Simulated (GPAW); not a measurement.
## Bands by layer and vacuum level of the (110) face of fcc Sr (8-atom slab)

How far below the vacuum do the levels of the (110) face of fcc Sr (8-atom slab) lie, and where along the normal do they sit?

Program: GPAW 26.7.0. Level of theory: DFT, PBEsol, PAW datasets of GPAW, plane waves, scalar-relativistic. Results are calculated unless marked as measured.

Report form: the programs' logs are mostly left out.

### Step 1. The structure

The cell holds 8 atoms: 8 Sr. Its edges and angles: a = 6.085 Å, b = 4.303 Å, c = 28.059 Å, α = 90.0°, β = 90.0°, γ = 90.0°. It derives from Sr. How the cell was made: stoichiometric; both faces alike. Regions: L1, 1 atom (1 Sr); L2, 1 atom (1 Sr); L3, 1 atom (1 Sr); mid, 2 atoms (2 Sr); rest, 3 atoms (3 Sr). Vacuum lies along c.

Structure file:

```xyz
8
Lattice="6.0847 0.0000 0.0000 0.0000 4.3025 0.0000 0.0000 0.0000 28.0589" Properties=species:S:1:pos:R:3
Sr    6.0847    0.0000   21.5589
Sr    3.0423    2.1513   19.4076
Sr    6.0847    0.0000   17.2563
Sr    3.0423    2.1513   15.1051
Sr    6.0847    0.0000   12.9538
Sr    3.0423    2.1513   10.8025
Sr    6.0847    0.0000    8.6513
Sr    3.0423    2.1513    6.5000
```

### Step 2. Relaxing the atoms

The cut or typed positions aren't at rest, and spectra shift with geometry, so the relaxation comes first. 2 atoms are held to stand for the bulk.

Contents of run.py:

```python
import json
import numpy as np
from ase import Atoms
from ase.parallel import paropen
from gpaw import GPAW, PW, FermiDirac, Mixer, MixerDif, setup_paths
from ase.constraints import FixAtoms
from ase.optimize import BFGS

setup_paths.insert(0, '.')
atoms = Atoms(['Sr', 'Sr', 'Sr', 'Sr', 'Sr', 'Sr', 'Sr', 'Sr'],
              cell=[[6.0847, 0.0, 0.0], [0.0, 4.302533, 0.0], [0.0, 0.0, 28.058864]],
              scaled_positions=[[1.0, 0.0, 0.768344], [0.5, 0.5, 0.691674], [1.0, 0.0, 0.615005], [0.5, 0.5, 0.538335], [1.0, 0.0, 0.461665], [0.5, 0.5, 0.384995], [1.0, 0.0, 0.308326], [0.5, 0.5, 0.231656]],
              pbc=(True, True, True))
params = dict(mode=PW(420),
              xc='PBEsol',
              kpts={'size': (6, 8, 1), 'gamma': True},
              occupations=FermiDirac(0.05),
              nbands=-8,
              maxiter=200,
              txt='gs.txt',
              mixer=Mixer(0.05, 8, 80))
atoms.set_constraint(FixAtoms([3, 4]))
atoms.calc = calc = GPAW(**params)
opt = BFGS(atoms, trajectory='relax.traj', logfile='relax.log')
done = opt.run(fmax=0.03, steps=45)
atoms.get_potential_energy()
ef = calc.get_fermi_level()
nk, ns = len(calc.get_ibz_k_points()), calc.get_number_of_spins()
out = dict(free=atoms.get_potential_energy(force_consistent=True), ef=ef, nel=calc.get_number_of_electrons(), cell=atoms.cell[:], frac=atoms.get_scaled_positions(wrap=False),
           eig=[[calc.get_eigenvalues(k, s) for k in range(nk)] for s in range(ns)], forces=atoms.get_forces(apply_constraint=False), done=bool(done))
out['v'] = calc.get_electrostatic_potential().mean(axis=(0, 1))
with paropen('out.json', 'w') as f:
    json.dump(out, f, default=lambda a: a.tolist())
```

Command:

```console
> gpaw-setup -f PBEsol Sr > setup.log
> OMP_NUM_THREADS=1 mpirun -n 4 gpaw python run.py > run.log
```

The job ended after 13 min (4 MPI ranks of Arm Neoverse V1, shared host).

Relaxation path:

| step | energy less that of the first step (eV) | largest force (eV/Å) |
| --- | --- | --- |
| 1 | 0.0000 | 0.1565 |
| 2 | -0.0009 | 0.1465 |
| 3 | -0.0168 | 0.1059 |
| 4 | -0.0299 | 0.0961 |
| 5 | -0.0299 | 0.0796 |
| 6 | -0.0305 | 0.0773 |
| 7 | -0.0396 | 0.0398 |
| 8 | -0.0521 | 0.0441 |
| 9 | -0.0530 | 0.0366 |
| 10 | -0.0544 | 0.0298 |

The atoms that moved most (Å):

| atom | dx | dy | dz | length |
| --- | --- | --- | --- | --- |
| Sr8 | 0.000 | 0.000 | 0.314 | 0.314 |
| Sr1 | 0.000 | 0.000 | -0.309 | 0.309 |
| Sr2 | 0.000 | 0.000 | -0.159 | 0.159 |
| Sr7 | 0.000 | 0.000 | 0.158 | 0.158 |
| Sr3 | 0.000 | 0.000 | -0.083 | 0.083 |
| Sr6 | 0.000 | 0.000 | 0.080 | 0.080 |

Final coordinates:

```xyz
8
Lattice="6.0847 0.0000 0.0000 0.0000 4.3025 0.0000 0.0000 0.0000 28.0589" Properties=species:S:1:pos:R:3
Sr    6.0847    0.0000   21.2497
Sr    3.0423    2.1513   19.2489
Sr    6.0847    0.0000   17.1730
Sr    3.0423    2.1513   15.1051
Sr    6.0847    0.0000   12.9538
Sr    3.0423    2.1513   10.8826
Sr    6.0847    0.0000    8.8097
Sr    3.0423    2.1513    6.8136
```

This step gave:

```yaml
free_energy: -13.49 eV
fermi_energy: 1.123 eV
work_function_upper_face: 2.598 eV
work_function_lower_face: 2.598 eV
```

The relaxation ends 6.8 meV an atom lower, with a reported largest force of 0.030 eV/Å.

### Step 3. Bands by layer

This is the main run. States are solved along the surface zone's path and weighed by where they lie along the normal, since photoemission sees the top layers.

Contents of run.py:

```python
import json
import numpy as np
from ase import Atoms
from ase.parallel import paropen
from gpaw import GPAW, PW, FermiDirac, Mixer, MixerDif, setup_paths

setup_paths.insert(0, '.')
atoms = Atoms(['Sr', 'Sr', 'Sr', 'Sr', 'Sr', 'Sr', 'Sr', 'Sr'],
              cell=[[6.0847, 0.0, 0.0], [0.0, 4.302533, 0.0], [0.0, 0.0, 28.058864]],
              scaled_positions=[[1.0, 0.0, 0.757325], [0.5, 0.5, 0.68602], [1.0, 0.0, 0.612033], [0.5, 0.5, 0.538335], [1.0, 0.0, 0.461665], [0.5, 0.5, 0.38785], [1.0, -0.0, 0.313972], [0.5, 0.5, 0.242831]],
              pbc=(True, True, True))
params = dict(mode=PW(420),
              xc='PBEsol',
              kpts={'size': (6, 10, 1), 'gamma': True},
              occupations=FermiDirac(0.05),
              nbands=-24,
              maxiter=200,
              txt='gs.txt',
              mixer=Mixer(0.05, 8, 80))
atoms.calc = calc = GPAW(**params)
atoms.get_potential_energy()
ef = calc.get_fermi_level()
nk, ns = len(calc.get_ibz_k_points()), calc.get_number_of_spins()
out = dict(free=atoms.get_potential_energy(force_consistent=True), ef=ef, nel=calc.get_number_of_electrons(), cell=atoms.cell[:], frac=atoms.get_scaled_positions(wrap=False),
           eig=[[calc.get_eigenvalues(k, s) for k in range(nk)] for s in range(ns)], forces=atoms.get_forces(apply_constraint=False))
out['v'] = calc.get_electrostatic_potential().mean(axis=(0, 1))
out['site_potential'] = calc.get_atomic_electrostatic_potentials()
dos = calc.dos(shift_fermi_level=False)
e = ef + np.arange(-30, 12, 0.05)
out['e'], out['dos'] = e - ef, dos.raw_dos(e, width=0.15)
kpts = [[0.5, 0.0, 0.0], [0.45, 0.0, 0.0], [0.4, 0.0, 0.0], [0.35, 0.0, 0.0], ..., [0.5, 0.035714, 0.0]]  # list cut here
bands = calc.fixed_density(kpts=kpts, symmetry='off', txt='bands.txt', convergence={'bands': -6})
out['band_e'] = [[bands.get_eigenvalues(k, s) for k in range(len(kpts))] for s in range(ns)]
bands.write('bands.gpw', mode='all')
with paropen('out.json', 'w') as f:
    json.dump(out, f, default=lambda a: a.tolist())
```

Run time: 21 min. Hardware: 4 MPI ranks.

Numbers from this step:

- free energy: -13.48 eV
- Fermi energy: 1.121 eV
- work function, upper face: 2.607 eV
- work function, lower face: 2.607 eV
- DOS at the Fermi level: 11.72 states/eV/cell

A(k,E), total over k along the path and E. Zero: Fermi level.

Values in eV⁻¹, 12 rows by 16 columns, each cell a mean:
```
 6.5  6.6  5.6  4.9  5.5  5.8  5.2  4.9  5.0  5.5  5.4  5.3  5.7  7.4  8.2  6.7
 6.0  6.2  7.4  8.2  8.6  9.6 10.5 10.9 10.4  8.5  7.5  7.6  9.0  8.8  6.8  6.1
 3.3  3.5  4.3  4.8  5.0  5.4  5.9  4.8  4.9  7.1  9.2  9.3  6.8  3.9  3.2  3.3
 2.2  3.3  3.2  2.5  2.2  2.0  2.6  4.9  5.6  5.4  4.7  4.5  4.4  3.9  2.9  2.2
 4.2  2.7  1.6  1.4  1.5  1.6  2.0  2.4  2.1  1.6  1.0  1.0  2.3  4.0  4.4  4.2
 2.8  2.0  1.6  1.5  1.6  1.9  1.7  0.5  0.3  0.3  0.3  0.3  0.4  0.8  2.0  2.9
 0.5  1.3  1.9  1.9  1.8  1.1  0.3  0.2  0.2  0.2  0.1  0.1  0.2  0.2  0.3  0.4
 0.2  0.2  0.4  0.5  0.3  0.2  0.1  0.1  0.1  0.1  0.1  0.1  0.1  0.1  0.1  0.2
 0.1  0.1  0.1  0.1  0.1  0.1  0.1  0.1  0.1  0.1  0.1  0.1  0.1  0.1  0.1  0.1
 0.1  0.1  0.1  0.1  0.1  0.1  0.1  0.0  0.0  0.0  0.0  0.0  0.0  0.1  0.1  0.1
 0.0  0.0  0.0  0.0  0.0  0.0  0.0  0.0  0.0  0.0  0.0  0.0  0.0  0.0  0.0  0.0
 0.0  0.0  0.0  0.0  0.0  0.0  0.0  0.0  0.0  0.0  0.0  0.0  0.0  0.0  0.0  0.0
```
Columns: k along the path (Å⁻¹) from 0 to 2.49; rows upwards: E (eV) from -7.7 to 1.92.

A(k,E), top over k along the path and E. Zero: Fermi level.

Ten even steps from '0' (0.01 eV⁻¹) to '9' (3.03 eV⁻¹), each cell a mean:
```
765554445543333334555555678877
567765556777655565555555677665
555678888888998877767777887655
544444455688999999988888865555
333334444445433334678875333333
111233332222344444444443321111
123322111111234444433333333211
333211111111122322111123333333
432111111111111000000000133444
322111111111100000000000001233
111111111111000000000000000001
001111111100000000000000000000
000001110000000000000000000000
000000000000000000000000000000
000000000000000000000000000000
000000000000000000000000000000
000000000000000000000000000000
000000000000000000000000000000
000000000000000000000000000000
000000000000000000000000000000
000000000000000000000000000000
000000000000000000000000000000
```
Columns: k along the path (Å⁻¹) from 0 to 2.49; rows upwards: E (eV) from -7.7 to 1.92.

A(k,E), middle over k along the path and E. Zero: Fermi level.

Ten even steps from '0' (0.01 eV⁻¹) to '9' (4.53 eV⁻¹), each cell a mean:
```
443333233322221112332223335654
234443333344456665433223465332
443345666666788864444446776544
333444555677776678766677643333
112223333344322224689975322111
001122222222343334443333321000
112221111111234444333332332211
332210000111123433322233322333
232111111111111110000001233222
321100000111110000000000012333
111111111111000000000000000011
001111111110000000000000000000
000011111000000000000000000000
000000000000000000000000000000
000000000000000000000000000000
000000000000000000000000000000
000000000000000000000000000000
000000000000000000000000000000
000000000000000000000000000000
000000000000000000000000000000
000000000000000000000000000000
000000000000000000000000000000
```
Columns: k along the path (Å⁻¹) from 0 to 2.49; rows upwards: E (eV) from -7.7 to 1.92.

Peaks of A(k,E) at the labelled points: for each region the eleven nearest the zero at most, each over 6 % of that point's highest, and the highest may be left out; weight and spread sum the levels within three half widths or 0.3 eV, so near peaks share levels. Peaks of the spectral function, the first 40 of 74 rows:

| point | weight on | E (eV) | A (1/eV) | weight near the peak | rms spread of levels (eV) |
| --- | --- | --- | --- | --- | --- |
| X | total | -2.08 | 5.083 | 6 | 0.299 |
| X | total | -1.62 | 4.735 | 6 | 0.346 |
| X | total | -1.24 | 4.335 | 4 | 0.204 |
| X | total | 0.14 | 5.013 | 4 | 0.157 |
| X | total | 0.42 | 5.648 | 6 | 0.274 |
| X | total | 1.06 | 6.907 | 6 | 0.195 |
| X | top | -2.06 | 1.417 | 1.582 | 0.281 |
| X | top | -1.62 | 1.412 | 1.708 | 0.332 |
| X | top | -1.24 | 1.032 | 1.071 | 0.2 |
| X | top | 0.12 | 1.62 | 1.259 | 0.156 |
| X | top | 0.4 | 1.611 | 1.828 | 0.28 |
| X | top | 0.78 | 1.682 | 2.291 | 0.334 |
| X | top | 1.22 | 2.148 | 1.747 | 0.215 |
| X | top | 1.92 | 2.981 | 1.933 | 0.078 |
| X | middle | -2.34 | 2.022 | 1.415 | 0.124 |
| X | middle | -1.62 | 1.519 | 1.798 | 0.322 |
| X | middle | -1.22 | 1.644 | 1.447 | 0.202 |
| X | middle | 0.42 | 1.815 | 1.623 | 0.244 |
| X | middle | 1 | 2.437 | 2.438 | 0.269 |
| Γ | total | -3.52 | 2.184 | 2 | 0.175 |
| Γ | total | -3.22 | 2.294 | 3 | 0.386 |
| Γ | total | -2.62 | 2.085 | 2 | 0.293 |
| Γ | total | -1.88 | 2.069 | 1 | 0 |
| Γ | total | -1.04 | 2.45 | 2 | 0.25 |
| Γ | total | -0.28 | 4.841 | 5 | 0.302 |
| Γ | total | 0.26 | 6.07 | 9 | 0.42 |
| Γ | total | 0.86 | 10.65 | 9 | 0.208 |
| Γ | total | 1.56 | 4.916 | 7 | 0.426 |
| Γ | top | -3.2 | 0.667 | 0.793 | 0.361 |
| Γ | top | -2.62 | 0.645 | 0.651 | 0.293 |
| Γ | top | -1.88 | 0.531 | 0.25 | 0 |
| Γ | top | -1.04 | 0.66 | 0.421 | 0.236 |
| Γ | top | -0.28 | 1.449 | 1.42 | 0.277 |
| Γ | top | 0.22 | 1.556 | 1.851 | 0.395 |
| Γ | top | 0.92 | 2.902 | 2.592 | 0.246 |
| Γ | top | 1.58 | 1.419 | 1.961 | 0.417 |
| Γ | middle | -3.54 | 0.983 | 0.693 | 0.143 |
| Γ | middle | -2.62 | 0.698 | 0.494 | 0.268 |
| Γ | middle | -1.88 | 0.711 | 0.352 | 0 |
| Γ | middle | -1.02 | 0.698 | 0.785 | 0.23 |

The planar mean, electrostatic potential oscillates, so the rows of the table below give means over windows of 2.08 Å about each position, cut where the curve ends. Its maxima inside the range that stand out by 2 % of the span (Å: eV): 7.8: -1.47, 9.9: -0.958, 12.0: -1.04, 14.0: -0.733, 16.1: -1.05, 18.2: -0.946, 20.3: -1.45. Its minima: 6.9: -7.10, 8.8: -6.76, 10.9: -6.80, 13.0: -6.77, 15.1: -6.77, 17.1: -6.81, 19.2: -6.76, 21.2: -7.09.

From the Fermi level. The planar mean, electrostatic potential by z; means over each step:

z (Å), planar mean, electrostatic potential (eV) and a bar from the least value:
```
     1.04       2.61 ##############################
     3.12       2.57 ##############################
     5.20       1.22 ########################
     7.28      -3.89 
     9.36      -3.51 ##
    11.44      -3.56 ##
    13.52      -3.36 ##
    15.60      -3.55 ##
    17.68      -3.51 ##
    19.76      -3.78 #
    21.84      -2.59 ######
    23.92       2.36 #############################
    26.00       2.60 ##############################
```

The DOS has structure finer than the step of the table below, so its rows give means over 0.5 eV, whole bins alone (the curve runs from -20.6 to 1.75 eV). Peaks (eV: height): -19.15: 42.8, -18.55: 113, 0.45: 20.9.

The DOS by E, zero at the Fermi level; means over each step:

| E (eV) | DOS (states/eV/cell) |
| --- | --- |
| -20.0 | 0 |
| -19.5 | 4.51 |
| -19.0 | 21.6 |
| -18.5 | 68.6 |
| -18.0 | 1.31 |
| -17.5 | 0 |
| -17.0 | 0 |
| -16.5 | 0 |
| -16.0 | 0 |
| -15.5 | 0 |
| -15.0 | 0 |
| -14.5 | 0 |
| -14.0 | 0 |
| -13.5 | 0 |
| -13.0 | 0 |
| -12.5 | 0 |
| -12.0 | 0 |
| -11.5 | 0 |
| -11.0 | 0 |
| -10.5 | 0 |
| -10.0 | 0 |
| -9.5 | 0 |
| -9.0 | 0 |
| -8.5 | 0 |
| -8.0 | 0 |
| -7.5 | 0 |
| -7.0 | 0 |
| -6.5 | 0 |
| -6.0 | 0 |
| -5.5 | 0 |
| -5.0 | 0 |
| -4.5 | 0 |
| -4.0 | 0.00360 |
| -3.5 | 0.575 |
| -3.0 | 1.68 |
| -2.5 | 2.66 |
| -2.0 | 3.60 |
| -1.5 | 5.01 |
| -1.0 | 6.97 |
| -0.5 | 7.33 |
| 0.0 | 11.1 |
| 0.5 | 19.5 |
| 1.0 | 19.0 |
| 1.5 | 13.1 |

Electrostatic potential energy averaged over the atom's compensation charge by atom:

| atom | electrostatic potential energy averaged over the atom's compensation charge (eV) |
| --- | --- |
| Sr1 | -99.2 |
| Sr2 | -98.5 |
| Sr3 | -98.4 |
| Sr4 | -98.5 |
| Sr5 | -98.5 |
| Sr6 | -98.4 |
| Sr7 | -98.5 |
| Sr8 | -99.2 |

States with weight above 0.08 nearest the zero at X of the zone, within the window kept, -3.6 to 1.9 eV (levels that the program groups as degenerate share a row):

| E (eV) | weight, total | weight, top | weight, middle |
| --- | --- | --- | --- |
| -1.62 | 2.00 | 0.64 | 0.63 |
| -1.22 | 2.00 | 0.43 | 0.81 |
| 0.10 | 2.00 | 0.71 | 0.31 |
| 0.41 | 1.00 | 0.26 | 0.37 |
| 0.41 | 1.00 | 0.29 | 0.37 |
| 0.77 | 1.00 | 0.40 | 0.28 |
| 0.77 | 1.00 | 0.17 | 0.29 |
| 1.03 | 2.00 | 0.24 | 1.10 |
| 1.24 | 2.00 | 0.93 | 0.02 |
| 1.86 | 2.00 | 0.71 | 0.50 |

States with weight above 0.08 nearest the zero at Γ of the zone, within the window kept, -3.6 to 1.9 eV (levels that the program groups as degenerate share a row):

| E (eV) | weight, total | weight, top | weight, middle |
| --- | --- | --- | --- |
| -0.56 | 1.00 | 0.14 | 0.55 |
| -0.32 | 1.00 | 0.34 | 0.28 |
| -0.25 | 1.00 | 0.34 | 0.14 |
| 0.20 | 1.00 | 0.27 | 0.25 |
| 0.21 | 1.00 | 0.33 | 0.32 |
| 0.39 | 1.00 | 0.09 | 0.65 |
| 0.70 | 1.00 | 0.26 | 0.34 |
| 0.73 | 1.00 | 0.22 | 0.30 |
| 0.83 | 1.00 | 0.23 | 0.36 |
| 0.85 | 1.00 | 0.27 | 0.39 |

States with weight above 0.08 nearest the zero at Y of the zone, within the window kept, -3.6 to 1.9 eV (levels that the program groups as degenerate share a row):

| E (eV) | weight, total | weight, top | weight, middle |
| --- | --- | --- | --- |
| -0.79 | 2.00 | 0.46 | 0.97 |
| -0.47 | 2.00 | 0.66 | 0.44 |
| 0.36 | 1.00 | 0.03 | 0.39 |
| 0.36 | 1.00 | 0.45 | 0.39 |
| 0.48 | 1.00 | 0.15 | 0.29 |
| 0.48 | 1.00 | 0.31 | 0.28 |
| 0.50 | 2.00 | 0.97 | 0.01 |
| 0.69 | 2.00 | 0.31 | 1.21 |
| 0.85 | 2.00 | 0.77 | 0.28 |
| 1.06 | 2.00 | 0.22 | 1.01 |

States with weight above 0.08 nearest the zero at S of the zone, within the window kept, -3.6 to 1.9 eV (levels that the program groups as degenerate share a row):

| E (eV) | weight, total | weight, top | weight, middle |
| --- | --- | --- | --- |
| -0.68 | 2.00 | 0.62 | 0.32 |
| -0.08 | 2.00 | 0.61 | 0.75 |
| -0.07 | 1.00 | 0.01 | 0.07 |
| -0.07 | 1.00 | 0.73 | 0.08 |
| -0.01 | 2.00 | 0.21 | 1.11 |
| 0.01 | 2.00 | 0.15 | 1.48 |
| 0.38 | 2.00 | 0.78 | 0.36 |
| 0.51 | 2.00 | 0.49 | 0.68 |
| 0.78 | 2.00 | 0.64 | 0.49 |
| 1.03 | 2.00 | 0.67 | 0.54 |

The largest force component on a free atom is 0.030 eV/Å, so the atoms are at rest for these settings too.

### Step 4. Other settings: mixer = [0.02, 5, 100]

This step: DFT, PBEsol, PAW datasets of GPAW, plane waves, scalar-relativistic; changed: mixer = [0.02, 5, 100] (GPAW 26.7.0).

Some settings are changed to see whether the read-outs move.

run.py: that of step 3 with these lines changed.

```diff
@@ -18,3 +18,3 @@
               txt='gs.txt',
-              mixer=Mixer(0.05, 8, 80))
+              mixer=Mixer(0.02, 5, 100))
 atoms.calc = calc = GPAW(**params)
@@ -26,3 +26,2 @@
 out['v'] = calc.get_electrostatic_potential().mean(axis=(0, 1))
-out['site_potential'] = calc.get_atomic_electrostatic_potentials()
 dos = calc.dos(shift_fermi_level=False)
@@ -30,6 +29,2 @@
 out['e'], out['dos'] = e - ef, dos.raw_dos(e, width=0.15)
-kpts = [[0.5, 0.0, 0.0], [0.45, 0.0, 0.0], [0.4, 0.0, 0.0], [0.35, 0.0, 0.0], ..., [0.5, 0.035714, 0.0]]  # list cut here
-bands = calc.fixed_density(kpts=kpts, symmetry='off', txt='bands.txt', convergence={'bands': -6})
-out['band_e'] = [[bands.get_eigenvalues(k, s) for k in range(len(kpts))] for s in range(ns)]
-bands.write('bands.gpw', mode='all')
 with paropen('out.json', 'w') as f:
```

The job ended after 5.5 min (4 MPI ranks; 22 min of CPU time).

Numbers from this step:

```yaml
fermi_energy: 1.120 eV
work_function_upper_face: 2.608 eV
work_function_lower_face: 2.608 eV
```

The DOS has structure finer than the step of the table below, so its rows give means over 1 eV, whole bins alone (the curve runs from -20.6 to 1.75 eV). Peaks (eV: height): -19.1: 42.8, -18.6: 112, 0.5: 20.9.

The DOS by E, zero at the Fermi level; means over each step:

E (eV), DOS (states/eV/cell) and a bar:
```
      -20          0 
      -19         31 ##############################
      -18         17 ################
      -17          0 
      -16          0 
      -15          0 
      -14          0 
      -13          0 
      -12          0 
      -11          0 
      -10          0 
       -9          0 
       -8          0 
       -7          0 
       -6          0 
       -5          0 
       -4          0 
       -3          2 ##
       -2          4 ####
       -1          7 ######
        0         12 ############
        1         18 ##################
```

The two runs compared:

| quantity | this run | base run | difference |
| --- | --- | --- | --- |
| work function, upper face (eV) | 2.6083 | 2.6068 | 0.00150 |
| work function, lower face (eV) | 2.6083 | 2.6068 | 0.00150 |
| DOS at the Fermi level (states/eV/cell) | 11.723 | 11.722 | 0.00100 |

The work function move by 0.00 eV at most against the base run, and the converged energy is the same to the last digits.

### Step 5. What came out

```json
{
  "work function": "2.61 eV",
  "states held at the top": "0.50 eV at Y (48 % on each face); 0.96 eV at Γ (45 % on each face); 1.01 eV at Γ (45 % on each face); 1.24 eV at X (47 % on each face)"
}
```

In words: The Fermi level of the (110) face of fcc Sr (8-atom slab) lies 2.61 eV below the vacuum. 4 levels of weight over 0.3 between −3.0 and 1.9 eV at the labelled points keep to the outer layers (over 36 % in the top region, under 6 % in the middle), as surface states do (in so thin a slab a quantum-well level with a node in the middle can look the same); of these the nearest to the zero is at 0.50 eV (Y), an empty state that only inverse or two-photon photoemission would see. Small or evenly spaced maxima in the DOS and spectra can be ripples of the k-mesh or the slab's few quantum-well levels.

[Logs are printed without paths, hosts, clocks, repeated set-up lines and the standing remarks that a program may print on its own settings, such as how far it seeks lower states.]

[Hosts, paths, dates, database ids (printed as entryN), source tags and the programs' standing remarks are cut or masked in the printed files.]

[Maps of the electrostatic potential energy from the unnamed code leave out the sawtooth potential of an applied field or a dipole correction, so their vacuum need not be flat; work functions include it.]
